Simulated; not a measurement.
# Which magnetic ion is it?

The database entry behind the starting cell differs from later determinations by our own check (an axis about 1.0 % short against later determinations), so it need not match the best structure at ambient conditions.

A crystal has the composition NaMO2, where M is a 3d element. A calculation (PBE+U, spin-orbit coupling in second variation) gives:

* S: 5/2
* g: ⊥ 2.0114, ∥ 2.0097
* D, with anisotropic exchange: +0.451 cm⁻¹ (+13.5 GHz)
* moment in its sphere: 3.88 μB

**Question.** Which ion is it, and why?

The crystal is NaFeO2, space group R-3m. The spin sits on Fe, with 6 O at 1.95 Å round it. With the usual charges of the other elements M must be +3. The high-spin ion of that charge with S = 5/2 in this row is Fe³⁺ high-spin d⁵. Low-spin ions are left aside. The shift from the free-electron value is small, as for a half-filled shell without orbital momentum.

Run time: 68 s on 2 threads of Arm Neoverse N1, shared host (SCF, magnetic anisotropy and fields at the nuclei, PBE+U, spin-polarised, NaFeO2, 4 atoms, k-mesh 7×7×7, cutoff 420 eV).

[Hosts, paths, dates, database ids (printed as entryN), source tags and the programs' standing remarks are cut or masked in the printed files.]
